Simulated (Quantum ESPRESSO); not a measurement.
## Collinear magnetic orders of Nd2SO2 with Quantum ESPRESSO

Wanted: the moments of Nd2SO2 and the energy of each order that was tried.

Calculated with Quantum ESPRESSO 7.5; PBE with U = 6 eV on Nd f (atomic projectors); plane waves with SSSP 1.3 efficiency PBE potentials, no spin-orbit coupling.

This is a report of a sequence of runs, with most program output left out.

**1. Starting point**

It takes space group P-3m1 (No. 164, trigonal). The conventional cell has a = 3.946 Å, b = 3.946 Å, c = 6.790 Å, α = 90.00°, β = 90.00°, γ = 120.00°. Nd has 4 O at 2.33 to 2.38 Å and 3 S at 3.01 Å nearest. S has 6 Nd at 3.01 Å nearest. Nearest to O lie 4 Nd at 2.33 to 2.38 Å. Farther neighbours and most contacts between anions are not listed.

The cell comes from the Crystallography Open Database.

The settings of this session are cheaper than careful work needs (see the inputs), so it shows what such settings give, not the properties of the crystal.

**2. Run 1, typed as ferro ++**

The signs are those of the starting moments on the seeded atoms, the atoms that are given a moment.

pw.in reads:

```
&CONTROL
  calculation = 'scf'
  prefix = 'pwscf'
  outdir = './tmp'
  pseudo_dir = './pseudo'
  disk_io = 'nowf'
/
&SYSTEM
  ibrav = 0
  nat = 5
  ntyp = 3
  ecutwfc = 55
  ecutrho = 440
  nbnd = 35
  occupations = 'smearing'
  smearing = 'fd'
  degauss = 0.00734986
  nspin = 2
  starting_magnetization(1) = 0.2143
  starting_magnetization(2) = 0
  starting_magnetization(3) = 0
/
&ELECTRONS
  conv_thr = 1d-08
  electron_maxstep = 150
  mixing_beta = 0.3
  diagonalization = 'paro'
/
ATOMIC_SPECIES
Nd    144.2420 Nd.paw.z_14.atompaw.wentzcovitch.v1.2.upf
S      32.0600 s_pbe_v1.4.uspp.F.UPF
O      15.9990 O.pbe-n-kjpaw_psl.0.1.UPF
CELL_PARAMETERS bohr
   7.4568592878    0.0000000000    0.0000000000
  -3.7284296439    6.4578295756    0.0000000000
   0.0000000000    0.0000000000   12.8312403862
ATOMIC_POSITIONS crystal
Nd      0.3333333333    0.6666666667    0.2900000000
Nd      0.6666666667    0.3333333333    0.7100000000
S       0.0000000000    0.0000000000    0.0000000000
O       0.3333333333    0.6666666667    0.6400000000
O       0.6666666667    0.3333333333    0.3600000000
K_POINTS automatic
4 4 2 0 0 0
HUBBARD {atomic}
U Nd-4f 6.0000
```

Launch:

```
$ OMP_NUM_THREADS=1 mpirun -n 2 pw.x -nk 2 -in pw.in > pw.out
```

Wall time 9 min (2 MPI ranks of Arm Neoverse V1, shared host); peak memory 1.2 GiB; 18 min of CPU time.

Spin moment in the atom's sphere by atom:

```tsv
atom	spin moment in the atom's sphere (μB)
Nd1	2.98
Nd2	2.98
S3	-0.18
O4	-0.07
O5	-0.07
```

This step gave:

```
smearing term TS       : 0.2166 eV
magnetization          : 6.001 μB
absolute magnetization : 6.679 μB
final state            : ferromagnetic
```

Spin density in the ac plane at fractional y = 0.333, with atoms of Nd and O within 0.2 Å of it.

Values in e/Å³, 24 rows by 14 columns, each cell a mean:
```
 0.0  0.0  0.0  0.0  0.0  0.0  0.0  0.0  0.0  0.0  0.0  0.0  0.0  0.0
 0.0  0.0  0.0  0.0  0.0  0.0  0.0  0.0  0.0  0.0  0.0  0.0  0.0  0.0
 0.0  0.0  0.0  0.0  0.0  0.0  0.0  0.0  0.0  0.1  0.0  0.0  0.0  0.0
 0.0  0.0  0.0  0.0  0.0  0.0  0.0  0.0  0.1  0.4  0.2  0.0  0.0  0.0
 0.0  0.0  0.0  0.0  0.0  0.0  0.1  0.2  0.6  1.3  0.8  0.2  0.1  0.0
 0.0  0.0  0.0  0.0  0.0  0.0  0.2  0.8  1.9  2.8  2.1  1.0  0.3  0.1
 0.0  0.0  0.0  0.0  0.0  0.0  0.3  1.3  2.9  4.2  3.3  1.6  0.4  0.1
 0.0  0.0  0.0  0.0  0.0  0.0  0.3  1.1  2.5  3.5  2.8  1.4  0.4  0.1
 0.0  0.0  0.0  0.0  0.0  0.0  0.1  0.4  0.9  1.7  1.1  0.5  0.1  0.0
 0.0  0.0  0.0  0.0  0.0  0.0  0.0  0.0  0.2  0.6  0.3  0.1  0.0  0.0
 0.0  0.0  0.0  0.0  0.0  0.0  0.0  0.0  0.0  0.1  0.1  0.0  0.0  0.0
 0.0  0.0  0.0  0.0  0.0  0.0  0.0  0.0  0.0  0.0  0.0  0.0  0.0  0.0
 0.0  0.0  0.0  0.0  0.0  0.0  0.0  0.0  0.0  0.0  0.0  0.0  0.0  0.0
 0.0  0.0  0.0  0.0  0.0  0.0  0.0  0.0  0.0 -0.1  0.0  0.0  0.0  0.0
 0.0  0.0  0.0  0.0  0.0  0.0  0.0  0.0 -0.1 -0.1 -0.1  0.0  0.0  0.0
 0.0  0.0  0.0  0.0  0.0  0.0  0.0  0.0 -0.1 -0.1 -0.1  0.0  0.0  0.0
 0.0  0.0  0.0  0.0  0.0  0.0  0.0  0.0  0.0 -0.1 -0.1  0.0  0.0  0.0
 0.0  0.0  0.0  0.0  0.0  0.0  0.0  0.0  0.0  0.0  0.0  0.0  0.0  0.0
 0.0  0.0  0.0  0.0  0.0  0.0  0.0  0.0  0.0  0.0  0.0  0.0  0.0  0.0
 0.0  0.0  0.0  0.0  0.0  0.0  0.0  0.0  0.0  0.0  0.0  0.0  0.0  0.0
 0.0  0.0  0.0  0.0  0.0  0.0  0.0  0.0  0.0  0.0  0.0  0.0  0.0  0.0
 0.0  0.0  0.0  0.0  0.0  0.0  0.0  0.0  0.0  0.0  0.0  0.0  0.0  0.0
 0.0  0.0  0.0  0.0  0.0  0.0  0.0  0.0  0.0  0.0  0.0  0.0  0.0  0.0
 0.0  0.0  0.0  0.0  0.0  0.0  0.0  0.0  0.0  0.0  0.0  0.0  0.0  0.0
```
Columns run along a (3.9 Å), rows up along c (6.8 Å). Atoms in or near the plane, at fractional coordinates: Nd at (0.67, 0.71), O at (0.67, 0.36).

Valence density in the ac plane at fractional y = 0.333, with atoms of Nd and O within 0.2 Å of it. It is the smooth field of the valence electrons, not physical close to the nuclei.

Values in e/Å³, 24 rows by 14 columns, each cell a mean:
```
0.2 0.3 0.3 0.3 0.2 0.2 0.1 0.1 0.1 0.0 0.1 0.1 0.1 0.1
0.2 0.2 0.2 0.2 0.2 0.1 0.1 0.1 0.1 0.1 0.1 0.1 0.1 0.1
0.1 0.2 0.2 0.2 0.1 0.1 0.1 0.2 0.3 0.4 0.3 0.2 0.1 0.1
0.1 0.1 0.1 0.1 0.1 0.1 0.3 0.6 1.0 1.4 1.1 0.7 0.3 0.2
0.1 0.1 0.1 0.1 0.1 0.2 0.6 1.4 2.3 3.2 2.6 1.6 0.8 0.3
0.2 0.1 0.1 0.1 0.1 0.4 1.1 2.6 3.9 4.6 4.1 2.9 1.4 0.5
0.2 0.1 0.1 0.1 0.2 0.4 1.4 3.2 4.7 5.3 4.9 3.6 1.8 0.6
0.2 0.2 0.2 0.2 0.2 0.4 1.3 3.0 4.4 5.0 4.6 3.3 1.6 0.5
0.2 0.2 0.2 0.2 0.2 0.3 0.8 1.8 2.9 3.8 3.1 2.0 1.0 0.4
0.1 0.2 0.2 0.2 0.1 0.2 0.4 0.8 1.4 2.0 1.6 0.9 0.4 0.2
0.1 0.1 0.1 0.1 0.1 0.1 0.2 0.3 0.5 0.7 0.6 0.4 0.2 0.1
0.1 0.1 0.1 0.1 0.1 0.1 0.1 0.3 0.4 0.5 0.4 0.3 0.2 0.1
0.1 0.1 0.1 0.1 0.1 0.1 0.2 0.5 0.9 1.2 1.0 0.5 0.3 0.1
0.1 0.1 0.1 0.1 0.1 0.2 0.4 1.0 2.5 3.6 2.8 1.3 0.5 0.2
0.2 0.2 0.2 0.2 0.2 0.2 0.6 1.9 4.7 6.2 5.3 2.4 0.7 0.3
0.2 0.3 0.3 0.3 0.2 0.3 0.6 2.0 5.1 6.4 5.6 2.6 0.8 0.3
0.3 0.3 0.4 0.4 0.3 0.3 0.5 1.2 2.9 4.3 3.3 1.5 0.6 0.3
0.2 0.3 0.4 0.3 0.3 0.2 0.3 0.5 1.0 1.3 1.1 0.6 0.3 0.2
0.2 0.2 0.3 0.3 0.2 0.1 0.1 0.2 0.3 0.4 0.3 0.2 0.1 0.1
0.1 0.2 0.2 0.2 0.1 0.1 0.1 0.1 0.1 0.1 0.1 0.1 0.1 0.1
0.1 0.2 0.2 0.2 0.1 0.1 0.1 0.1 0.0 0.0 0.0 0.1 0.1 0.1
0.2 0.2 0.3 0.2 0.2 0.1 0.1 0.0 0.0 0.0 0.0 0.0 0.1 0.1
0.2 0.3 0.3 0.3 0.2 0.1 0.1 0.1 0.0 0.0 0.0 0.0 0.1 0.1
0.2 0.3 0.3 0.3 0.2 0.2 0.1 0.1 0.0 0.0 0.0 0.1 0.1 0.1
```
Columns run along a (3.9 Å), rows up along c (6.8 Å). Atoms in or near the plane, at fractional coordinates: Nd at (0.67, 0.71), O at (0.67, 0.36).

**3. Run 2, typed as antiferro +−**

pw.in, as its differences from that of step 2:

```diff
@@ -10,6 +10,6 @@
   nat = 5
-  ntyp = 3
+  ntyp = 4
   ecutwfc = 55
   ecutrho = 440
-  nbnd = 35
+  nbnd = 32
   occupations = 'smearing'
@@ -19,4 +19,5 @@
   starting_magnetization(1) = 0.2143
-  starting_magnetization(2) = 0
+  starting_magnetization(2) = -0.2143
   starting_magnetization(3) = 0
+  starting_magnetization(4) = 0
 /
@@ -29,3 +30,4 @@
 ATOMIC_SPECIES
-Nd    144.2420 Nd.paw.z_14.atompaw.wentzcovitch.v1.2.upf
+Nd1   144.2420 Nd.paw.z_14.atompaw.wentzcovitch.v1.2.upf
+Nd2   144.2420 Nd.paw.z_14.atompaw.wentzcovitch.v1.2.upf
 S      32.0600 s_pbe_v1.4.uspp.F.UPF
@@ -37,4 +39,4 @@
 ATOMIC_POSITIONS crystal
-Nd      0.3333333333    0.6666666667    0.2900000000
-Nd      0.6666666667    0.3333333333    0.7100000000
+Nd1     0.3333333333    0.6666666667    0.2900000000
+Nd2     0.6666666667    0.3333333333    0.7100000000
 S       0.0000000000    0.0000000000    0.0000000000
@@ -45,2 +47,3 @@
 HUBBARD {atomic}
-U Nd-4f 6.0000
+U Nd1-4f 6.0000
+U Nd2-4f 6.0000
```

It took 30 min on 2 MPI ranks; peak memory 1.2 GiB.

Residual by cycle:

cycle, log10 residual and a bar from the least value:
```
        1        1.4 ##############################
       15        0.5 #####################
       28        0.6 ######################
       42        0.5 #####################
       55        1.0 ##########################
       69       -0.7 ##########
       82       -1.6 #
       96       -1.6 #
      109       -1.7 
      123       -1.7 
      136       -1.6 #
      150       -1.6 #
```

The run stopped without converging, so none of its numbers is a property of the system.

After 150 cycles the residual stands at 0.026, against 0.11 at cycle 76 and a least value of 0.0025. The cap of 150 cycles in the input ended the loop.

**4. Run 3 (no spin polarisation)**

pw.in reads:

```
&CONTROL
  calculation = 'scf'
  prefix = 'pwscf'
  outdir = './tmp'
  pseudo_dir = './pseudo'
  disk_io = 'nowf'
/
&SYSTEM
  ibrav = 0
  nat = 5
  ntyp = 3
  ecutwfc = 55
  ecutrho = 440
  nbnd = 32
  occupations = 'smearing'
  smearing = 'fd'
  degauss = 0.00734986
/
&ELECTRONS
  conv_thr = 1d-08
  electron_maxstep = 150
  mixing_beta = 0.3
  diagonalization = 'paro'
/
ATOMIC_SPECIES
Nd    144.2420 Nd.paw.z_14.atompaw.wentzcovitch.v1.2.upf
S      32.0600 s_pbe_v1.4.uspp.F.UPF
O      15.9990 O.pbe-n-kjpaw_psl.0.1.UPF
CELL_PARAMETERS bohr
   7.4568592878    0.0000000000    0.0000000000
  -3.7284296439    6.4578295756    0.0000000000
   0.0000000000    0.0000000000   12.8312403862
ATOMIC_POSITIONS crystal
Nd      0.3333333333    0.6666666667    0.2900000000
Nd      0.6666666667    0.3333333333    0.7100000000
S       0.0000000000    0.0000000000    0.0000000000
O       0.3333333333    0.6666666667    0.6400000000
O       0.6666666667    0.3333333333    0.3600000000
K_POINTS automatic
4 4 2 0 0 0
HUBBARD {atomic}
U Nd-4f 6.0000
```

Elapsed: 3.8 min, on 2 MPI ranks; peak memory 1.1 GiB.

Numbers from this step:

```yaml
smearing_term_ts: 0.6085 eV
final_state: non-magnetic (no spin polarisation)
```

**5. Energies of the orders**

An order is kept where moments of 0.15 μB or more survive with the typed signs; meshes match where a doubled cell samples the same k points as the first cell.

Orders:

```tsv
start	final state	typed order kept	energy over the lowest (meV a seeded atom)	largest site moment (μB)	net moment (μB a cell of the first run)	mesh matched	CPU time (s)
ferro ++	ferromagnetic	yes	0	2.978	6.001	yes	1084
no spin polarisation	non-magnetic	-	4459	0	0	yes	458.6
```

**6. Occupations of the corrected shells in the lowest state**

Occupations of the Hubbard shells:

```tsv
block	type	shell	spin	electrons	occupation numbers
1	Nd	4f	up	3.208	0.011 0.011 0.021 0.584 0.584 0.998 0.999
1	Nd	4f	down	0.0779	0.009 0.009 0.009 0.009 0.011 0.011 0.021
2	Nd	4f	up	3.208	0.011 0.011 0.021 0.584 0.584 0.998 0.999
2	Nd	4f	down	0.0779	0.009 0.009 0.009 0.009 0.011 0.011 0.021
```

**7. What came out**

| Property | Result |
| --- | --- |
| state of the parallel start | ferromagnetic (from ferro ++) |
| largest site moment | 2.98 μB |
| state without moments (under the same U) | 4459 meV a seeded atom higher |

**Reading.** Under a U the spinless run pays the Hubbard penalty of a partly filled shell, so its energy overstates what forming the moments gains. No opposed start converged, so the orders are not ranked. Open 4f shells have many stationary orbital fillings, so the state need not be the lowest, and spin-only moments miss the orbital part. Energies are free energies at an electronic temperature of 1160 K, which lowers moments and differences where the moments are itinerant. Degenerate orbitals of a corrected shell are partly filled. Whether a state of lower symmetry lies under this one was not tested; under a U it often does.

[Logs and program files are shortened in this print: banners, set-up blocks, solver, clock and traceback lines can be left out without a mark of their own.]

[Logs are printed without paths, hosts, clocks, repeated set-up lines and the standing remarks that a program may print on its own settings, such as how far it seeks lower states.]

[Hosts, paths, dates, database ids (printed as entryN), source tags and the programs' standing remarks are cut or masked in the printed files.]

[Where a cell is said to come from a database of computed structures, the database is the Materials Project.]
